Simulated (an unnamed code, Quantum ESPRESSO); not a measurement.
# RbBr (Pm-3m): third-order response, part 3 of 3

Which lines does RbBr (Pm-3m) show in Raman and infrared spectra?

Quantum ESPRESSO 8.0 development, patched; DFT LDA, scalar-relativistic, plane waves, PseudoDojo norm-conserving pseudopotentials.

So far, mean static dielectric tensor (ions relaxed, fixed cell): step 6 (modes with the sum rule) 6.85. The relaxed cell has a = 3.967 Å (conventional setting).

**8. Sum rules set otherwise: a sum rule for molecules or wires on a crystal**

This rule also removes rotations, which suits molecules and not a crystal; it is tried to see the harm.

Contents of dynmat.in:

```
&input
   fildyn = 'g.dyn'
   asr = 'zero-dim'
   fileig = 'dynmat.eig'
   lperm = .true.
/
```

Command:

```bash
> dynmat.x -in dynmat.in > dynmat.out
```

Log:

```text
[banner, memory and clock lines left out]
Program DYNMAT v.8.0dev

     Reading Dynamical Matrix from file g.dyn
     ...Force constants read
     ...epsilon and Z* read
     ...Raman cross sections read
     Warning: this looks like a crystal, not a molecule in a box: use asr = 'crystal'
     Acoustic Sum Rule: || Z*(ASR) - Z*(orig)|| =    4.953808E-03
     Acoustic Sum Rule: ||dyn(ASR) - dyn(orig)||=    6.966646E-02
     Message from routine dynmat:
     WARNING: the charges keep any dipole. Ignore the strengths of the modes set to zero; with q typed a rigid rotation may get a frequency
     A direction for q was not specified:TO-LO splitting will be absent

     Polarizability (A^3 units)
     multiply by 0.579612 for Clausius-Mossotti correction (not under assume_isolated = 'mt')
        10.809232    0.000000    0.000000
         0.000000   10.809232    0.000000
         0.000000    0.000000   10.809232

     IR activities are in (D/A)^2/amu units

# mode   [cm-1]    [THz]      IR
    1     -0.00   -0.0000    0.2642
    2     -0.00   -0.0000    0.2076
    3     -0.00   -0.0000    0.0032
    4      0.00    0.0000    0.6444
    5      0.00    0.0000    0.5752
    6     88.77    2.6613    0.8473

Electronic dielectric permittivity tensor (relative, adimensional)
         3.175878    0.000000    0.000000
         0.000000    3.175878    0.000000
         0.000000    0.000000    3.175878

 ... with zone-center polar mode contributions
         4.400346    1.224468    1.224468
         1.224468    4.400346    1.224468
         1.224468    1.224468    4.400346
```

The program raised no error, yet the settings are not those of a careful run.

The fault: a sum rule for molecules or wires on a crystal; 2 optical modes are projected out to zero frequency, as if they were rotations, and the static dielectric tensor is spoilt.

For a crystal the rule has to be 'simple' or 'crystal'.

Zone-centre frequencies as printed; negative means imaginary. Modes:

| mode | frequency (cm⁻¹) |
| --- | --- |
| 1 | 0 |
| 2 | 0 |
| 3 | 0 |
| 4 | 0 |
| 5 | 0 |
| 6 | 88.77 |

**9. Modes along a direction of q (1 0 0)**

A longitudinal polar mode sets up a macroscopic field that stiffens it; the term hangs on the direction from which q goes to zero.

Contents of dynmat.in:

```
&input
   fildyn = 'g.dyn'
   asr = 'simple'
   fileig = 'dynmat.eig'
   q(1) = 1.0
   q(2) = 0.0
   q(3) = 0.0
/
```

Command:

```bash
> dynmat.x -in dynmat.in > dynmat.out
```

Log:

```text
[banner, memory and clock lines left out]
Program DYNMAT v.8.0dev

     Reading Dynamical Matrix from file g.dyn
     ...Force constants read
     ...epsilon and Z* read
     ...Raman cross sections read

     Polarizability (A^3 units)
     multiply by 0.579612 for Clausius-Mossotti correction (not under assume_isolated = 'mt')
        10.809232    0.000000    0.000000
         0.000000   10.809232    0.000000
         0.000000    0.000000   10.809232

     IR activities are in (D/A)^2/amu units

# mode   [cm-1]    [THz]      IR
    1      0.00    0.0000    0.0000
    2      0.00    0.0000    0.0000
    3      0.00    0.0000    0.0000
    4     88.77    2.6613    0.8473
    5     88.77    2.6613    0.8473
    6    130.37    3.9083    0.8473
```

Numbers from this step:

```yaml
highest_mode_moved_by_the_lo_to_term: 130.4 cm⁻¹
```

Zone-centre frequencies as printed; negative means imaginary. Modes:

| mode | frequency (cm⁻¹) |
| --- | --- |
| 1 | 0 |
| 2 | 0 |
| 3 | 0 |
| 4 | 88.77 |
| 5 | 88.77 |
| 6 | 130.4 |

The field moves one mode, from 89 to 130 cm⁻¹; the others stay.

**10. Cross-check with the unnamed code**

A second program on the same cell, potentials, cutoff and meshes tests the implementation of the phonon response, not its convergence. Its field response is summed in its own way. Its k mesh is centred on Γ.

This step: DFT LDA, scalar-relativistic, plane waves, PseudoDojo norm-conserving pseudopotentials (unnamed code).

Contents of input.yaml:

```yaml
crystal:
  lattice:
    - [3.966950084, 0.0, 0.0]
    - [0.0, 3.966950084, 0.0]
    - [0.0, 0.0, 3.966950084]
  atoms:
    - { symbol: Rb, position: [0.0, 0.0, 0.0] }
    - { symbol: Br, position: [0.5, 0.5, 0.5] }
kpoints:
  mp_grid: { grid: [6, 6, 6] }
hamiltonian:
  xc: lda
  pseudopotentials: { kind: nc, accuracy: standard }
scf:
  occupations: { method: fixed }
output:
  eigenvalues: true
basis:
  ecutwfc: 598.65
phonons:
  method: dfpt
  dielectric: true
  rigid_motions: translations
  raman: true
```

Command:

```bash
> dft run input.yaml --threads 2 --pin off --max-ram 4096MiB --backend cpu --events-out ev --progress --plain --runs-dir out
```

Log:

```text
Warning: basis.ecutwfc = 598.65 eV is below the records' recommended 598.650497 eV, and the density's cutoff is lower with it unless basis.ecutrho_ratio is high enough to keep the records' density cutoff: compare with a run at a higher cutoff
Engine: dft, x86_64-unknown-linux-gnu
Pseudopotentials: kind: nc
Pseudopotential: Rb, nc, valence charge 9, recommended cutoff 571.439111 eV (normal), Rb.nc.paw (PseudoDojo's, or run here from an input of PseudoDojo's; its table is named by hamiltonian.pseudopotentials.accuracy)
Pseudopotential: Br, nc, valence charge 7, recommended cutoff 598.650497 eV (normal), Br.nc.paw (PseudoDojo's, or run here from an input of PseudoDojo's; its table is named by hamiltonian.pseudopotentials.accuracy)
Functional definition: SPW92
  exchange = slater_x
  correlation = pw_c
Crystal: 2 atoms, lattice volume = 62.427 Å³
Basis set: ecut = 598.65 eV, 2103 PW (Γ), exchange–correlation on 64×64×64 points (8 copies of the dense FFT grid, shifted against one another)
Bands: 12, of which v1, the nominal top of the filled ones, is band 8 counted from 1 (7 counted from 0)
Symmetry: 48 space group operations
k-points: 40 of 216 (irreducible under 8 space group operations, time reversal used)
Non-local potential: Rb, projectors of the file, l = 0: 2, l = 1: 2, l = 2: 2
Non-local potential: Br, projectors of the file, l = 0: 2, l = 1: 2, l = 2: 2
Initial density: superposition of atomic densities (chi_scale 0.1, normalization cell, long waves kept (reshape's long-wave potential 0.00 eV rms))
Initial wavefunctions: pseudopotential atomic-orbital guess
Functional: x = slater, c = lda
SCF iter   1: F=—  HF=-1171.209666 eV  |F-HF|=—  |Δ(HF+E_count)|=         —  Δρ=3.28e-2  dr2=1.31e0  ethr=3.10e-3  ⟨swp⟩=5.5  Hψ=2865  notcnv=0  defer=10
preconditioner: auto → none  [insulator: Δε(μ)=3.058 eV  Ē_g=13.324 eV  n_scr=6 (ndim 8)  ℏωp=17.6 eV  f_vac=0.000  ε∞_Penn≈2.7]
SCF iter   2: F=—  HF=-1170.650544 eV  |F-HF|=—  |Δ(HF+E_count)|=   5.59e-1  Δρ=7.17e-3  dr2=4.31e-2  ethr=3.10e-3  ⟨swp⟩=3.0  Hψ=1337  notcnv=0  defer=43
SCF iter   3: F=—  HF=-1170.640716 eV  |F-HF|=—  |Δ(HF+E_count)|=   9.83e-3  Δρ=2.97e-3  dr2=4.88e-3  ethr=2.69e-4  ⟨swp⟩=2.0  Hψ=714  notcnv=0  defer=72
SCF iter   4: F=—  HF=-1170.640576 eV  |F-HF|=—  |Δ(HF+E_count)|=   1.40e-4  Δρ=6.77e-4  dr2=2.27e-4  ethr=3.05e-5  ⟨swp⟩=2.8  Hψ=678  notcnv=0  defer=74
SCF iter   5: F=—  HF=-1170.640623 eV  |F-HF|=—  |Δ(HF+E_count)|=   4.70e-5  Δρ=4.26e-5  dr2=1.15e-6  ethr=1.42e-6  ⟨swp⟩=1.9  Hψ=612  notcnv=0  defer=74
SCF iter   6: F=—  HF=-1170.640624 eV  |F-HF|=—  |Δ(HF+E_count)|=   5.56e-7  Δρ=7.94e-6  dr2=6.43e-8  ethr=7.16e-9  ⟨swp⟩=2.9  Hψ=842  notcnv=0  defer=17
SCF iter   7: F=—  HF=-1170.640624 eV  |F-HF|=—  |Δ(HF+E_count)|=   2.22e-8  Δρ=1.63e-6  dr2=2.19e-9  ethr=4.02e-10  ⟨swp⟩=2.0  Hψ=594  notcnv=0  defer=17
SCF iter   8: F=-1170.640624 eV  HF=-1170.640624 eV  |F-HF|=9.78e-12  |Δ(HF+E_count)|=  7.71e-10  Δρ=1.31e-7  dr2=1.31e-11  ethr=1.00e-12  ⟨swp⟩=10.8  Hψ=3797  notcnv=0
SCF 1 converged in 8 iterations: F = -1170.640624 eV  dr2 = 1.31e-11
DFPT response loops at Γ: preconditioner auto → none (the input reference at scf.mixing.eps_inf says where Resta's filter doesn't serve); β = 0.50; Broyden in place of MSR1
── the response to a field inside a basis, on 10×10×10 k-points: an SCF that follows is theirs, and a resumed run solves both again ──
Bands: 9, of which v1, the nominal top of the filled ones, is band 8 counted from 1 (7 counted from 0)
k-points: 35 of 1000
Initial density: handed on by an earlier stage of this run
Initial wavefunctions: pseudopotential atomic-orbital guess (no wavefunctions were taken with the density)
Eigensolver: Dense (35 Hₖ)
SCF iter   1: F=—  HF=-1170.640399 eV  |F-HF|=—  |Δ(HF+E_count)|=         —  Δρ=6.58e-5  dr2=3.18e-7  ethr=1.00e-1
preconditioner: auto → none  [insulator: Δε(μ)=4.422 eV  Ē_g=12.294 eV  n_scr=6 (ndim 8)  ℏωp=17.6 eV  f_vac=0.000  ε∞_Penn≈3.0]
SCF iter   2: F=—  HF=-1170.640399 eV  |F-HF|=—  |Δ(HF+E_count)|=   4.57e-7  Δρ=3.28e-5  dr2=7.46e-8  ethr=1.99e-9
SCF iter   3: F=—  HF=-1170.640399 eV  |F-HF|=—  |Δ(HF+E_count)|=   1.58e-7  Δρ=1.70e-6  dr2=2.14e-9  ethr=4.66e-10
SCF iter   4: F=-1170.640399 eV  HF=-1170.640399 eV  |F-HF|=2.27e-12  |Δ(HF+E_count)|=  6.13e-10  Δρ=1.59e-7  dr2=1.38e-11  ethr=1.34e-11
SCF 1 converged in 4 iterations: F = -1170.640399 eV  dr2 = 1.38e-11
DFPT response loops at Γ: mixed as the last ones told, above
DFPT response loops at Γ: mixed as the last ones told, above
SCF converged after 8 iterations
Free energy (F): -1170.640624 eV
Harris-Foulkes:  -1170.640624 eV  (|F-HF|=9.78e-12)
Internal energy: -1170.640624 eV  (E = F + TS)
E sigma→0 (E₀):  -1170.640624 eV
Fermi energy:    3.549252 eV
--- Per-component energies (eV) ---
  E_band       = -77.952385
  E_kinetic    = 318.988549
  E_local      = -484.268496  (includes V_loc(G=0)·N_el)
  E_nonlocal   = 30.127044
  E_hartree    = 150.821083
  E_xc         = -333.476430
  E_vxc        = -244.441715  (∫ρ·V_xc dr)
  E_ewald      = -852.832374
  E_smearing   = -0.000000  (= −TS)
  E_closure    = -0.000000  (closes the sum)
  Σ components = -1170.640624   (vs F -1170.640624, Δ=0.00e0)
--- Band table (eV; the first three rows and the last of 40) ---
  k-point 0: bands = [... 4 lower, -5.2987, 3.3940, 3.3940, 3.3940, 7.6615, 8.7003, 8.7003, 13.6918]
  k-point 1: bands = [... 4 lower, -5.2791, 2.7468, 3.3581, 3.3581, 8.4162, 8.9306, 9.4534, 13.5405]
  k-point 2: bands = [... 4 lower, -5.2395, 1.8032, 3.2828, 3.2828, 9.5755, 9.8688, 10.9943, 13.0993]
  k-point 39: bands = [... 4 lower, -5.6261, 1.8457, 1.8457, 1.8457, 11.9429, 11.9429, 11.9429, 13.3369]
--- Phonons (Γ-DFPT): 2 representative perturbations + reference, on 40 of 216 k-points (Σ response iterations 6) ---
  k mesh reduced under 8 symmetry operations, with k and −k counted as one. Each operation leaves every solved perturbation unchanged. A smaller set is not considered because the run solves the response to a homogeneous field
  ASR residual: 1.727e-4 → 0.000e0 eV/Å²; symmetrization residual: 6.483e-6 eV/Å²
  ASR residual per site (eV/Å²): 9.39e-5 1.73e-4
  Γ frequencies (cm⁻¹): 0.00 0.00 0.00 88.76 88.76 88.76
  ε∞ (high-frequency dielectric tensor):
        3.168370     0.000000     0.000000
        0.000000     3.168370     0.000000
        0.000000     0.000000     3.168370
  ε⁰ (static dielectric tensor: ions relaxed, cell fixed):
        6.829555     0.000000     0.000000
        0.000000     6.829555     0.000000
        0.000000     0.000000     6.829555
  ε⁰ − ε∞ (ionic part):
        3.661185     0.000000     0.000000
        0.000000     3.661185     0.000000
        0.000000     0.000000     3.661185
  softest optical mode at Γ: 88.76 cm⁻¹; the repairs (sum rule, projections) moved no ω² at Γ by more than (0.85 cm⁻¹)²
  Born effective charges Z* (e; rows j = field, columns β = displacement):
    site 0:
         1.22931    0.00000    0.00000
         0.00000    1.22931    0.00000
         0.00000    0.00000    1.22931
    site 1:
        -1.22931   -0.00000    0.00000
        -0.00000   -1.22931    0.00000
         0.00000    0.00000   -1.22931
  Z* charge neutrality: 3.482e-4 e pre-enforcement
  solved inside a basis spanned on kpoints, on 10×10×10 k-points: ε∞ is read to err by 6.7e-3, Z* by 9.6e-3 e (field_mesh: kpoints solves on kpoints); Z* is corrected for what the basis lacks
  Raman tensors (in the event stream and the table raman_tensors.tsv): an entry may err by 1.5e-3 Å², one of the second-order susceptibility by 5.1e-20 pm/V (basis, points and sum rule); their sum over the sites missed zero by 2.259e-21 Å² ahead of its enforcement
  optical modes at Γ without the LO–TO term, one row a degenerate level:
      ω (cm⁻¹)  modes    IR ((D/Å)²/amu)  static Raman (Å⁴/amu)  depolarisation
         88.76      3             2.5328                 0.0000               —
  optical modes at Γ + LO–TO along q̂ = [1.0000, 0.0000, 0.0000]:
      ω (cm⁻¹)  modes    IR ((D/Å)²/amu)  static Raman (Å⁴/amu)  depolarisation
         88.76      2             1.6885                 0.0000               —
        130.32      1             0.8443                 0.0000               —
  optical modes at Γ + LO–TO along q̂ = [0.0000, 1.0000, 0.0000]:
      ω (cm⁻¹)  modes    IR ((D/Å)²/amu)  static Raman (Å⁴/amu)  depolarisation
         88.76      2             1.6885                 0.0000               —
        130.32      1             0.8443                 0.0000               —
  optical modes at Γ + LO–TO along q̂ = [0.0000, 0.0000, 1.0000]:
      ω (cm⁻¹)  modes    IR ((D/Å)²/amu)  static Raman (Å⁴/amu)  depolarisation
         88.76      2             1.6885                 0.0000               —
        130.32      1             0.8443                 0.0000               —
```

Wall time 35 s (2 threads); peak memory 0.62 GiB; 66 s of CPU time.

Numbers from this step:

```yaml
sum_rule_residual_before_enforcement: 1.73e-4 eV/Å²
miss_of_the_charge_sum_rule: 3.48e-4 e
estimated_error_of_the_dielectric_tensor: 0.006700
estimated_error_of_the_born_charges: 0.009580 e
highest_optical_zone_centre_mode_no_lo_to_term: 88.76 cm⁻¹
lowest_optical_zone_centre_mode: 88.76 cm⁻¹
mean_high_frequency_dielectric_constant: 3.168
largest_born_charge_in_size_third_of_the_trace: 1.229 e
mean_static_dielectric_constant: 6.830
highest_mode_moved_by_the_lo_to_term: 130.3 cm⁻¹
```

Transverse modes. Infrared lines, with heights relative to the strongest:

| position (cm⁻¹) | label | IR intensity ((D/Å)²/amu), degenerate modes summed, relative |
| --- | --- | --- |
| 89 | T1u | 100 |

**11. The two compared: QE PseudoDojo and the unnamed code, PseudoDojo**

Numbers from this step:

- root-mean-square difference: 0.01 cm⁻¹
- largest difference: 0.01 cm⁻¹

Frequencies side by side, by row:

| q (reciprocal lattice) | mode | QE PseudoDojo (cm⁻¹) | unnamed code, PseudoDojo (cm⁻¹) |
| --- | --- | --- | --- |
| 0 0 0 | 1 | 0 | 0 |
| 0 0 0 | 2 | 0 | 0 |
| 0 0 0 | 3 | 0 | 0 |
| 0 0 0 | 4 | 88.77 | 88.76 |
| 0 0 0 | 5 | 88.77 | 88.76 |
| 0 0 0 | 6 | 88.77 | 88.76 |

The two runs side by side. Further quantities:

| quantity | QE PseudoDojo | unnamed code, PseudoDojo |
| --- | --- | --- |
| mean ε∞ | 3.176 | 3.168 |
| largest Born charge in size (e; the first before, the second after the charge sum rule) | 1.234 | 1.229 |
| summed IR intensity ((D/Å)²/amu) | 2.542 | 2.533 |

At the zone centre the largest difference (acoustic modes at Γ apart) is 0.01 % of the highest mode.

**12. Results**

* space group after relaxation: Pm-3m
* volume per atom: 31.2 Å³
* gap on the k-mesh: 4.11 eV
* highest optical zone-centre mode (no LO-TO term): 88.8 cm⁻¹
* highest mode moved by the LO-TO term: 130.4 cm⁻¹
* mean high-frequency dielectric constant: 3.18
* largest Born charge in size (third of the trace): 1.23 e
* mean static dielectric constant: 6.85
* imaginary optical modes at the zone centre (no q mesh in this session): none
* largest difference from the unnamed code, PseudoDojo: 0.01 cm⁻¹

**Reading.** No mode is Raman active in this structure; the strongest infrared line lies at 89 cm⁻¹. At the LDA level the optical modes of RbBr (Pm-3m) at the zone centre (no LO-TO term) lie at 89 cm⁻¹. Along the directions run, the highest mode that the macroscopic field moves lies at 130 cm⁻¹. Lattice motion raises the mean dielectric constant from 3.176 to 6.849. The Born charge of Br is -1.234 e against a formal charge of -1, somewhat above it. The Lyddane-Sachs-Teller relation holds: (ωLO/ωTO)² is 2.16 and ε₀/ε∞ is 2.16. QE PseudoDojo and the unnamed code, PseudoDojo agree to 0.01 cm⁻¹ (0.01 % of the highest mode compared) on all solved modes but the acoustic ones at Γ, without the LO-TO term. These are harmonic frequencies at zero temperature: anharmonic shifts and linewidths and thermal expansion are left out. The build is a development version in which the Raman tensors of release 7.5 are mended; dynmat.x leaves out the electro-optic term of LO lines. The structure comes from a database and need not be the phase that is stable at ambient conditions.

[Host names and launcher messages were left out of these logs when they were recorded.]

[Logs are printed without paths, hosts, clocks, repeated set-up lines and the standing remarks that a program may print on its own settings, such as how far it seeks lower states.]

[Hosts, paths, dates, database ids (printed as entryN), source tags and the programs' standing remarks are cut or masked in the printed files.]
